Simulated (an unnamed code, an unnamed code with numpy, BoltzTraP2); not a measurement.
# Carriers in AlN, part 2 of 3

How do electrons and holes move in AlN? Find the band edges, their curvature and the transport coefficients against doping.

unnamed code; DFT LDA, scalar-relativistic, plane waves, PAW.

So far, gap on the ground-state mesh (eV): step 2 (a first look on a coarse mesh) 3.28; step 3 (relaxing cell and atoms, k-mesh 9×9×6) 3.62. The relaxed cell has a = 3.276, c = 4.102 Å (conventional setting).

### Step 6. Band mesh and path

A mesh of 24×24×14 points at fixed density shows where the extrema lie and feeds the interpolation.

File input.yaml:

```yaml
crystal:
  lattice:
    - [3.2756591287, 0.0, 0.0]
    - [-1.6378295644, 2.8368040196, 0.0]
    - [0.0, 0.0, 4.1018058458]
  atoms:
    - { symbol: Al, position: [0.3333333333, 0.6666666667, 0.75] }
    - { symbol: Al, position: [0.6666666667, 0.3333333333, 0.25] }
    - { symbol: "N", position: [0.3333333333, 0.6666666667, 0.25] }
    - { symbol: "N", position: [0.6666666667, 0.3333333333, 0.75] }
kpoints:
  mp_grid: { grid: [9, 9, 6] }
  band_path:
    path:
      - [[0.0, 0.0, 0.0], [0.5, 0.0, 0.0], [0.33333333, 0.33333333, 0.0], [0.0, 0.0, 0.0], [0.0, 0.0, 0.5], [0.5, 0.0, 0.5], [0.33333333, 0.33333333, 0.5], [0.0, 0.0, 0.5]]
      - [[0.5, 0.0, 0.5], [0.5, 0.0, 0.0]]
      - [[0.33333333, 0.33333333, 0.5], [0.33333333, 0.33333333, 0.0]]
    npoints: 8
hamiltonian:
  xc: lda
scf:
  occupations: { method: gaussian, width: 0.01 }
  n_extra_bands: 10
output:
  eigenvalues: true
  boltztrap: { nscf_kmesh: [24, 24, 14] }
checkpoint:
  read: start.run
  write: ck
  compress: false
  write_wavefunctions: false
  write_every: 100000
```

Launch:

```
> dft run input.yaml --threads 2 --pin off --max-ram 5120MiB --backend cpu --events-out ev --progress --plain --runs-dir out
```

Numbers of over 12 decimals in the logs are rounded to 6 here.

The log of the run:

```text
[...]
Crystal: 4 atoms, lattice volume = 38.116 Å³
Basis set: ecut = 420 eV, 745 PW (Γ)
Bands: 18, of which v1, the nominal top of the filled ones, is band 8 counted from 1 (7 counted from 0)
Symmetry: 24 space group operations
[...]
k-points: 48 of 486
[...]
SCF iter   1: F=—  HF=-1779.353762 eV  |F-HF|=—  |Δ(HF+E_count)|=         —  Δρ=4.09e-8  dr2=3.15e-13  ethr=6.73e-9  ⟨swp⟩=3.1  Hψ=7488  notcnv=0
eigensolver tolerance schedule: the retry pair's looser diagonalisation over-reported the residual by 3425639.83 of it (diagonalisation noise at an unbounded share of the residual, at the tolerance the schedule requests for it); recorded, not acted on — ethr = c·dr2/N_el stays at c = 1.0e-1
[...]
SCF iter   6: F=-1779.353762 eV  HF=-1779.353762 eV  |F-HF|=1.14e-12  |Δ(HF+E_count)|=  2.27e-13  Δρ=1.10e-10  dr2=1.22e-18  ethr=1.00e-12  ⟨swp⟩=1.0  Hψ=1920  notcnv=0
SCF 1 converged in 6 iterations: F = -1779.353762 eV  dr2 = 1.22e-18
[...]
NSCF: frozen V_eff on 75 k-points
[...]
SCF converged after 6 iterations
Free energy (F): -1779.353762 eV
[...]
Internal energy: -1779.353762 eV  (E = F + TS)
E sigma→0 (E₀):  -1779.353762 eV
Fermi energy:    11.007226 eV
[...]
--- Band table (eV; the first three rows and the last of 48) ---
  k-point 0: bands = [... 4 lower, 5.8091, 7.5624, 7.5624, 9.1983, 12.8161, 13.7988, 17.4722, 17.4722, ... 6 higher]
  k-point 1: bands = [... 4 lower, 5.9152, 7.4365, 7.4365, 8.5034, 13.3628, 14.1118, 17.2648, 17.2648, ... 6 higher]
  k-point 2: bands = [... 4 lower, 6.2135, 7.0698, 7.0940, 7.0940, 14.3580, 14.8205, 17.1827, 17.1827, ... 6 higher]
  k-point 47: bands = [... 4 lower, 3.8777, 3.8777, 8.3865, 8.3865, 16.0784, 16.0784, 17.6143, 17.6143, ... 6 higher]
```

Elapsed: 4.9 s, on 2 threads of Arm Neoverse V2, shared host; peak memory 0.37 GiB.

The electronic bands at the labelled points (eV, zero at the Fermi level of the run; v1 is the highest filled band, c1 the lowest empty one):

| point | v4 | v3 | v2 | v1 | c1 | c2 | c3 | c4 |
| --- | --- | --- | --- | --- | --- | --- | --- | --- |
| Γ | -5.20 | -3.44 | -3.44 | -1.81 | 1.81 | 2.79 | 6.46 | 6.46 |
| halfway | -5.93 | -5.02 | -3.23 | -2.98 | 3.00 | 4.59 | 6.17 | 7.04 |
| M | -6.45 | -6.10 | -4.82 | -3.22 | 2.05 | 5.43 | 5.67 | 7.32 |
| halfway | -6.45 | -6.06 | -5.02 | -3.79 | 3.15 | 4.04 | 6.58 | 7.37 |
| K | -6.33 | -5.71 | -5.71 | -4.32 | 3.28 | 4.29 | 7.32 | 7.32 |
| halfway | -6.83 | -4.80 | -3.54 | -3.29 | 3.54 | 5.06 | 5.76 | 5.88 |
| Γ | -5.20 | -3.44 | -3.44 | -1.81 | 1.81 | 2.79 | 6.46 | 6.46 |
| halfway | -4.96 | -3.72 | -3.72 | -3.18 | 2.85 | 3.45 | 6.16 | 6.16 |
| A | -4.37 | -4.37 | -4.37 | -4.37 | 4.06 | 4.06 | 6.63 | 6.63 |
| halfway | -4.79 | -4.79 | -3.72 | -3.72 | 3.62 | 3.62 | 7.58 | 7.58 |
| L | -5.15 | -5.15 | -3.60 | -3.60 | 3.34 | 3.34 | 7.83 | 7.83 |
| halfway | -6.27 | -6.27 | -2.94 | -2.94 | 4.09 | 4.09 | 7.48 | 7.48 |
| H | -7.13 | -7.13 | -2.62 | -2.62 | 5.07 | 5.07 | 6.61 | 6.61 |
| halfway | -5.35 | -5.35 | -3.37 | -3.37 | 3.84 | 3.84 | 7.42 | 7.42 |
| A | -4.37 | -4.37 | -4.37 | -4.37 | 4.06 | 4.06 | 6.63 | 6.63 |
| jump to L | -5.15 | -5.15 | -3.60 | -3.60 | 3.34 | 3.34 | 7.83 | 7.83 |
| halfway | -6.11 | -5.34 | -3.90 | -3.33 | 2.71 | 3.36 | 7.63 | 8.38 |
| M | -6.45 | -6.10 | -4.82 | -3.22 | 2.05 | 5.43 | 5.67 | 7.32 |
| jump to H | -7.13 | -7.13 | -2.62 | -2.62 | 5.07 | 5.07 | 6.61 | 6.61 |
| halfway | -8.05 | -5.40 | -3.73 | -3.73 | 4.47 | 4.56 | 7.17 | 7.17 |
| K | -6.33 | -5.71 | -5.71 | -4.32 | 3.28 | 4.29 | 7.32 | 7.32 |

The electronic bands as a text plot (rows in eV, shown from -9.3 to 6.6 only):

```
    6.3 |+  ++    +   ++    ++++++++          +      ++    +
    5.6 | ++  ++++     +++++
    5.0 |    +   +     +++                   +++           +++
    4.3 |  ++     + +++   +      ++++       +   ++  +++   +   +++
    3.6 | +        + +++++ +    ++   +++++++      ++   + +     ++
    3.0 |+ +++    + +     +++++++                      +++
    2.3 |++   ++++          + ++                          ++
    1.7 |                    +
    1.0 |
    0.3 |
   -0.3 |
   -1.0 |
   -1.7 |*                  **
   -2.3 | **               *  *              **
   -3.0 |  ******       ***    *           **  ***     **  ***
   -3.7 |**  *   **    **********    ******       ***  * **   *
   -4.3 | **  **   ****   **     *****              *** * **   **
   -5.0 |*  *   **** * ***  ******    *****        *   **      *
   -5.6 |******     * *    **     **       *     **  *****   ** *
   -6.3 |  * *********    *         *       *   *   *    ***
   -7.0 |   *  ***   *****           *       ***   *      * *  **
   -7.6 |    **        *              *           *      *  *
   -8.3 |                              *         *      *    **
   -9.0 |                               *********      *    *
         Γ      M   K        Γ    A      L    H      A|L  M|H   K
```

The path shows a direct gap of 3.62 eV (valence top at Γ, conduction bottom at Γ).

### Step 7. Effective masses

The curvature is taken from levels at small steps around each extremum, in 13 directions and at two step lengths.

input.yaml, the sections that differ from step 6:

```yaml
kpoints:
  mp_grid: { grid: [9, 9, 6] }
output:
  eigenvalues: true
  eigenstates:
    kpoints:
      - [0.0, 0.0, 0.0]
      - [0.004170699, -0.002085349, 0.0]
      - [0.0, 0.003611931, 0.0]
      - [0.0, 0.0, 0.005222581]
      - [0.002949129, 0.001079456, 0.0]
      - [0.002949129, -0.004028586, 0.0]
      - [0.002949129, -0.001474565, 0.003692923]
      - [0.002949129, -0.001474565, -0.003692923]
      [... 151 more points cut here ...]
# crystal, hamiltonian, scf, checkpoint: as in step 6
```

The log of the run:

```text
[...]
Crystal: 4 atoms, lattice volume = 38.116 Å³
Basis set: ecut = 420 eV, 745 PW (Γ)
Bands: 18, of which v1, the nominal top of the filled ones, is band 8 counted from 1 (7 counted from 0)
Symmetry: 24 space group operations
[...]
k-points: 48 of 486
[...]
SCF iter   6: F=-1779.353762 eV  HF=-1779.353762 eV  |F-HF|=1.14e-12  |Δ(HF+E_count)|=  2.27e-13  Δρ=1.10e-10  dr2=1.22e-18  ethr=1.00e-12  ⟨swp⟩=1.0  Hψ=1920  notcnv=0
SCF 1 converged in 6 iterations: F = -1779.353762 eV  dr2 = 1.22e-18
[...]
SCF converged after 6 iterations
Free energy (F): -1779.353762 eV
[...]
Internal energy: -1779.353762 eV  (E = F + TS)
E sigma→0 (E₀):  -1779.353762 eV
Fermi energy:    11.007226 eV
[...]
--- Band table (eV; the first three rows and the last of 48) ---
  k-point 0: bands = [... 4 lower, 5.8091, 7.5624, 7.5624, 9.1983, 12.8161, 13.7988, 17.4722, 17.4722, ... 6 higher]
  k-point 1: bands = [... 4 lower, 5.9152, 7.4365, 7.4365, 8.5034, 13.3628, 14.1118, 17.2648, 17.2648, ... 6 higher]
  k-point 2: bands = [... 4 lower, 6.2135, 7.0698, 7.0940, 7.0940, 14.3580, 14.8205, 17.1827, 17.1827, ... 6 higher]
  k-point 47: bands = [... 4 lower, 3.8777, 3.8777, 8.3865, 8.3865, 16.0784, 16.0784, 17.6143, 17.6143, ... 6 higher]
```

Run time: 2.2 s. Hardware: 2 threads; peak memory 0.28 GiB.

Numbers from this step:

| Property | Result |
| --- | --- |
| gap | 3.618 eV |
| least direct gap at the extrema | 3.618 eV |

Principal masses from central differences at 0.008 and 0.03 1/Å; none where several bands meet, where no mass tensor could be fitted or where the gap at the point is too small for a parabola. Band extrema:

| band | point | k1 | k2 | k3 | valleys in the zone | degeneracy | E - E_VBM (eV) | direct gap there (eV) | m1 (m_e) | m2 (m_e) | m3 (m_e) | DOS mass of one valley (m_e) | conductivity mass (m_e) | non-parabolicity (1/eV) |
| --- | --- | --- | --- | --- | --- | --- | --- | --- | --- | --- | --- | --- | --- | --- |
| conduction | Γ | 0 | 0 | 0 | 1 | 1 | 3.618 | 3.618 | 0.323 | 0.323 | 0.375 | 0.34 | 0.339 | - |
| conduction | M | 0 | -0.5 | 0 | 3 | 1 | 3.855 | 5.27 | 0.297 | 0.731 | 0.881 | 0.576 | 0.511 | - |
| valence | Γ | 0 | 0 | 0 | 1 | 1 | 0 | 3.618 | 0.305 | 0.901 | 0.901 | 0.628 | 0.546 | - |

Cartesian directions of the cell. Directional masses, by row:

| band | point | branch from the edge | offset from the edge (eV) | m along 100 (m_e) | m along 010 (m_e) | m along 001 (m_e) | m along 110 (m_e) | m along 101 (m_e) | m along 011 (m_e) | m along 111 (m_e) |
| --- | --- | --- | --- | --- | --- | --- | --- | --- | --- | --- |
| conduction | Γ | 1 | 0 | 0.323 | 0.323 | 0.375 | 0.323 | 0.347 | 0.347 | 0.339 |
| conduction | M | 1 | 0 | 0.297 | 0.881 | 0.731 | 0.444 | 0.423 | 0.799 | 0.511 |
| valence | Γ | 1 | 0 | 0.901 | 0.901 | 0.305 | 0.901 | 0.456 | 0.456 | 0.546 |

Band alignment, in eV, zero at the valence-band maximum:

|  | energy (eV) |
| --- | --- |
| conduction Γ | 3.62 |
| conduction M | 3.85 |
| valence Γ | 0.00 |

The refined gap is 3.618 eV, within a few meV of the value on the ground-state mesh.

### Step 8. Transport from the interpolated bands

Boltzmann transport with one relaxation time: doping only moves the chemical potential, and τ drops out of the Seebeck and Hall coefficients.

This step: DFT LDA, scalar-relativistic, plane waves, PAW (unnamed code with numpy post-processing).

This step gave:

```yaml
hole_density_of_states_mass_at_300_k: 0.644 m_e, all valleys
electron_density_of_states_mass_at_300_k: 0.344 m_e, all valleys; rough where light
gap_used: 3.618 eV
```

Rigid bands, constant relaxation time; rows that the mesh does not resolve are left out; y agrees with x. Transport, by row, the first 40 of 48 rows:

| T (K) | doping (cm^-3, + holes) | mu - E_VBM (eV) | S x (uV/K) | S z (uV/K) | sigma/tau x (1/(Ω m s)) | sigma/tau z (1/(Ω m s)) | kappa_e/tau x (W/(m K s)) | kappa_e/tau z (W/(m K s)) | S² sigma/tau x (W/(m K² s)) | S² sigma/tau z (W/(m K² s)) | R_H, B along z (cm³/C) | Lorenz number (1e-8 V²/K²) | conductivity mass (m_e) | minority/majority carriers | mean S with tau ~ 1/DOS (uV/K) |
| --- | --- | --- | --- | --- | --- | --- | --- | --- | --- | --- | --- | --- | --- | --- | --- |
| 300 | -1.00e21 | 4.069 | -39.9 | -36.7 | 6.04e19 | 4.04e19 | 4.32e14 | 2.89e14 | 9.63e10 | 5.44e10 | -0.00527 | 2.38 | 0.524 | 5.70e-71 | -19.9 |
| 300 | -3.00e20 | 3.919 | -69.8 | -62.8 | 2.00e19 | 1.48e19 | 1.49e14 | 1.09e14 | 9.74e10 | 5.82e10 | -0.0192 | 2.48 | 0.463 | 6.30e-68 | -0.1 |
| 300 | -1.00e20 | 3.818 | -70.8 | -64.9 | 7.44e18 | 6.05e18 | 6.23e13 | 4.86e13 | 3.73e10 | 2.55e10 | -0.062 | 2.76 | 0.404 | 9.40e-66 | 0.3 |
| 300 | -3.00e19 | 3.711 | -104.1 | -101.5 | 2.39e18 | 2.03e18 | 1.62e13 | 1.34e13 | 2.59e10 | 2.09e10 | -0.208 | 2.24 | 0.372 | 2.00e-63 | -66.3 |
| 300 | -1.00e19 | 3.652 | -173.3 | -171.8 | 8.18e17 | 7.01e17 | 5.01e12 | 4.20e12 | 2.46e10 | 2.07e10 | -0.624 | 2.03 | 0.362 | 5.80e-62 | -129.3 |
| 300 | -3.00e18 | 3.609 | -266.2 | -265 | 2.48e17 | 2.14e17 | 1.45e12 | 1.22e12 | 1.76e10 | 1.50e10 | -2.08 | 1.93 | 0.357 | 1.00e-60 | -217.8 |
| 300 | -1.00e18 | 3.578 | -357.5 | -356.4 | 8.32e16 | 7.16e16 | 4.76e11 | 4.02e11 | 1.06e10 | 9.09e9 | -6.24 | 1.9 | 0.355 | 1.00e-59 | -307.4 |
| 300 | -1.00e17 | 3.517 | -554.4 | -553.3 | 8.34e15 | 7.17e15 | 4.73e10 | 4.00e10 | 2.56e9 | 2.20e9 | -62.4 | 1.88 | 0.354 | 1.10e-57 | -503.5 |
| 300 | 1.00e17 | 0.1257 | 638.1 | 631.3 | 2.97e15 | 8.39e15 | 1.67e10 | 4.47e10 | 1.21e9 | 3.35e9 | 62.6 | 1.81 | 0.59 | 1.10e-57 | 583 |
| 300 | 1.00e18 | 0.0656 | 440.2 | 433.5 | 2.97e16 | 8.38e16 | 1.67e11 | 4.48e11 | 5.75e9 | 1.58e10 | 6.26 | 1.82 | 0.59 | 1.10e-59 | 385.6 |
| 300 | 3.00e18 | 0.0359 | 346.8 | 340.1 | 8.90e16 | 2.51e17 | 5.03e11 | 1.35e12 | 1.07e10 | 2.90e10 | 2.09 | 1.83 | 0.592 | 1.10e-60 | 293.1 |
| 300 | 1.00e19 | 1.00e-4 | 247.2 | 240.5 | 2.96e17 | 8.27e17 | 1.71e12 | 4.55e12 | 1.81e10 | 4.79e10 | 0.626 | 1.87 | 0.596 | 8.50e-62 | 196.4 |
| 300 | 3.00e19 | -0.0409 | 163.3 | 156.7 | 8.82e17 | 2.42e18 | 5.32e12 | 1.40e13 | 2.35e10 | 5.93e10 | 0.209 | 1.97 | 0.607 | 5.80e-63 | 118 |
| 300 | 1.00e20 | -0.1115 | 89.6 | 83.3 | 2.86e18 | 7.44e18 | 1.89e13 | 4.79e13 | 2.30e10 | 5.16e10 | 0.0629 | 2.17 | 0.642 | 1.10e-64 | 52.7 |
| 300 | 3.00e20 | -0.227 | 49.3 | 41.8 | 8.03e18 | 1.89e19 | 5.72e13 | 1.31e14 | 1.95e10 | 3.30e10 | 0.0212 | 2.34 | 0.725 | 4.30e-67 | 19.9 |
| 300 | 1.00e21 | -0.4492 | 27.4 | 19.3 | 2.40e19 | 4.44e19 | 1.76e14 | 3.18e14 | 1.80e10 | 1.66e10 | 0.0065 | 2.41 | 0.915 | 2.40e-71 | 4.1 |
| 600 | -1.00e21 | 4.06 | -76.9 | -70.2 | 5.97e19 | 3.97e19 | 8.17e14 | 5.35e14 | 3.53e11 | 1.96e11 | -0.00525 | 2.27 | 0.531 | 3.10e-36 | -33 |
| 600 | -3.00e20 | 3.896 | -123.7 | -112.6 | 1.96e19 | 1.43e19 | 2.94e14 | 2.10e14 | 3.00e11 | 1.81e11 | -0.019 | 2.49 | 0.474 | 2.40e-34 | -8.3 |
| 600 | -1.00e20 | 3.783 | -153.6 | -141 | 7.13e18 | 5.60e18 | 1.24e14 | 9.16e13 | 1.68e11 | 1.11e11 | -0.0606 | 2.85 | 0.426 | 6.50e-33 | -38.4 |
| 600 | -3.00e19 | 3.678 | -206.7 | -196.8 | 2.27e18 | 1.86e18 | 3.80e13 | 2.86e13 | 9.72e10 | 7.22e10 | -0.206 | 2.72 | 0.396 | 1.70e-31 | -118 |
| 600 | -1.00e19 | 3.603 | -283.7 | -275.1 | 7.74e17 | 6.44e17 | 1.23e13 | 9.31e12 | 6.23e10 | 4.87e10 | -0.622 | 2.57 | 0.386 | 2.10e-30 | -201.7 |
| 600 | -3.00e18 | 3.534 | -381 | -372.9 | 2.34e17 | 1.96e17 | 3.62e12 | 2.75e12 | 3.40e10 | 2.72e10 | -2.07 | 2.51 | 0.382 | 2.70e-29 | -300.8 |
| 600 | -1.00e18 | 3.475 | -473.8 | -465.9 | 7.83e16 | 6.54e16 | 1.20e12 | 9.14e11 | 1.76e10 | 1.42e10 | -6.22 | 2.49 | 0.381 | 2.50e-28 | -394 |
| 600 | -1.00e17 | 3.356 | -671.3 | -663.5 | 7.84e15 | 6.56e15 | 1.20e11 | 9.12e10 | 3.53e9 | 2.89e9 | -62.2 | 2.48 | 0.38 | 2.50e-26 | -591.8 |
| 600 | 1.00e17 | 0.3084 | 732.6 | 721.2 | 2.86e15 | 7.55e15 | 3.28e10 | 7.77e10 | 1.54e9 | 3.93e9 | 63 | 1.8 | 0.637 | 2.50e-26 | 672 |
| 600 | 1.00e18 | 0.1889 | 534.4 | 523 | 2.86e16 | 7.54e16 | 3.28e11 | 7.77e11 | 8.18e9 | 2.06e10 | 6.3 | 1.8 | 0.637 | 2.50e-28 | 473.8 |
| 600 | 3.00e18 | 0.1313 | 440.2 | 428.8 | 8.58e16 | 2.26e17 | 9.86e11 | 2.33e12 | 1.66e10 | 4.15e10 | 2.1 | 1.8 | 0.638 | 2.80e-29 | 379.8 |
| 600 | 1.00e19 | 0.066 | 338.1 | 326.5 | 2.86e17 | 7.48e17 | 3.30e12 | 7.80e12 | 3.26e10 | 7.97e10 | 0.631 | 1.82 | 0.641 | 2.30e-30 | 278.3 |
| 600 | 3.00e19 | 6.00e-4 | 247.8 | 236.2 | 8.51e17 | 2.20e18 | 1.01e13 | 2.35e13 | 5.23e10 | 1.23e11 | 0.21 | 1.86 | 0.649 | 2.20e-31 | 189.5 |
| 600 | 1.00e20 | -0.0898 | 158.3 | 146 | 2.78e18 | 6.92e18 | 3.47e13 | 7.89e13 | 6.96e10 | 1.48e11 | 0.0633 | 1.98 | 0.678 | 1.20e-32 | 103.1 |
| 600 | 3.00e20 | -0.2146 | 95.9 | 81.7 | 7.91e18 | 1.80e19 | 1.07e14 | 2.27e14 | 7.28e10 | 1.21e11 | 0.0213 | 2.17 | 0.749 | 3.40e-34 | 44.5 |
| 600 | 1.00e21 | -0.4396 | 56.1 | 40.3 | 2.38e19 | 4.32e19 | 3.49e14 | 6.21e14 | 7.48e10 | 7.01e10 | 0.0065 | 2.42 | 0.931 | 1.30e-36 | 8.8 |
| 900 | -1.00e21 | 4.042 | -109.1 | -98.9 | 5.85e19 | 3.84e19 | 1.17e15 | 7.31e14 | 6.97e11 | 3.75e11 | -0.00524 | 2.19 | 0.544 | 1.80e-24 | -40 |
| 900 | -3.00e20 | 3.862 | -169 | -155.1 | 1.91e19 | 1.36e19 | 4.16e14 | 2.84e14 | 5.45e11 | 3.26e11 | -0.0188 | 2.4 | 0.491 | 6.00e-23 | -38.1 |
| 900 | -1.00e20 | 3.734 | -223.4 | -207.1 | 6.77e18 | 5.09e18 | 1.67e14 | 1.18e14 | 3.38e11 | 2.18e11 | -0.0591 | 2.7 | 0.454 | 9.40e-22 | -85.4 |
| 900 | -3.00e19 | 3.615 | -298.9 | -282.5 | 2.12e18 | 1.64e18 | 5.47e13 | 3.89e13 | 1.89e11 | 1.31e11 | -0.201 | 2.8 | 0.432 | 1.40e-20 | -170.3 |
| 900 | -1.00e19 | 3.521 | -383 | -366.9 | 7.16e17 | 5.63e17 | 1.86e13 | 1.33e13 | 1.05e11 | 7.58e10 | -0.608 | 2.81 | 0.424 | 1.50e-19 | -258.5 |
| 900 | -3.00e18 | 3.424 | -482.7 | -466.8 | 2.16e17 | 1.71e17 | 5.63e12 | 4.01e12 | 5.03e10 | 3.72e10 | -2.03 | 2.81 | 0.421 | 1.70e-18 | -359.9 |
| 900 | -1.00e18 | 3.338 | -576.2 | -560.3 | 7.21e16 | 5.70e16 | 1.88e12 | 1.34e12 | 2.39e10 | 1.79e10 | -6.1 | 2.81 | 0.42 | 1.60e-17 | -453.8 |
| 900 | -1.00e17 | 3.159 | -774.1 | -758.2 | 7.22e15 | 5.71e15 | 1.88e11 | 1.34e11 | 4.33e9 | 3.28e9 | -61 | 2.81 | 0.42 | 1.60e-15 | -651.9 |

Mean of the diagonal. Seebeck coefficient against p-type doping:

| p-type doping (cm^-3) | 300 K (μV/K) | 600 K (μV/K) | 900 K (μV/K) |
| --- | --- | --- | --- |
| 1.0e17 | 636 | 729 | 787 |
| 1.0e18 | 438 | 531 | 589 |
| 3.0e18 | 345 | 436 | 494 |
| 1.0e19 | 245 | 334 | 392 |
| 3.0e19 | 161 | 244 | 300 |
| 1.0e20 | 87.5 | 154 | 205 |
| 3.0e20 | 46.8 | 91.2 | 132 |
| 1.0e21 | 24.7 | 50.8 | 82.8 |

Density of states against energy, zero at the valence-band maximum; read off at these points:

| energy (eV) | density of states (states/eV/cell) |
| --- | --- |
| -1.40 | 1.69 |
| -1.20 | 2.09 |
| -1.00 | 2.19 |
| -0.94 | 2.25 |
| -0.80 | 0.560 |
| -0.60 | 0.250 |
| -0.40 | 0.133 |
| -0.20 | 0.0750 |
| 0.00 | 0.009 |
| 0.20 | 0 |
| 0.40 | 0 |
| 0.60 | 0 |
| 0.80 | 0 |
| 1.00 | 0 |
| 1.20 | 0 |
| 1.40 | 0 |
| 1.60 | 0 |
| 1.80 | 0 |
| 2.00 | 0 |
| 2.20 | 0 |
| 2.40 | 0 |
| 2.60 | 0 |
| 2.80 | 0 |
| 3.00 | 0 |
| 3.20 | 0 |
| 3.40 | 0 |
| 3.60 | 0.00150 |
| 3.80 | 0.0250 |
| 4.00 | 0.183 |
| 4.20 | 0.310 |
| 4.40 | 0.468 |
| 4.60 | 0.810 |
| 4.80 | 1.69 |
| 5.00 | 1.67 |

Settings: bands on 24×24×14 points, 3021 star functions (5 a point), sums on 132×132×90; no shift of the gap.

The thermal density-of-states mass of electrons, 0.34 mₑ, agrees with 0.34 mₑ from the curvature and the valley count.

(Part 2 of 3 ends here.)

[Launcher and loader lines and one remark on files are left out of these logs.]

[Logs are printed without paths, hosts, clocks, repeated set-up lines and the standing remarks that a program may print on its own settings, such as how far it seeks lower states.]

[Hosts, paths, dates, database ids (printed as entryN), source tags and the programs' standing remarks are cut or masked in the printed files.]
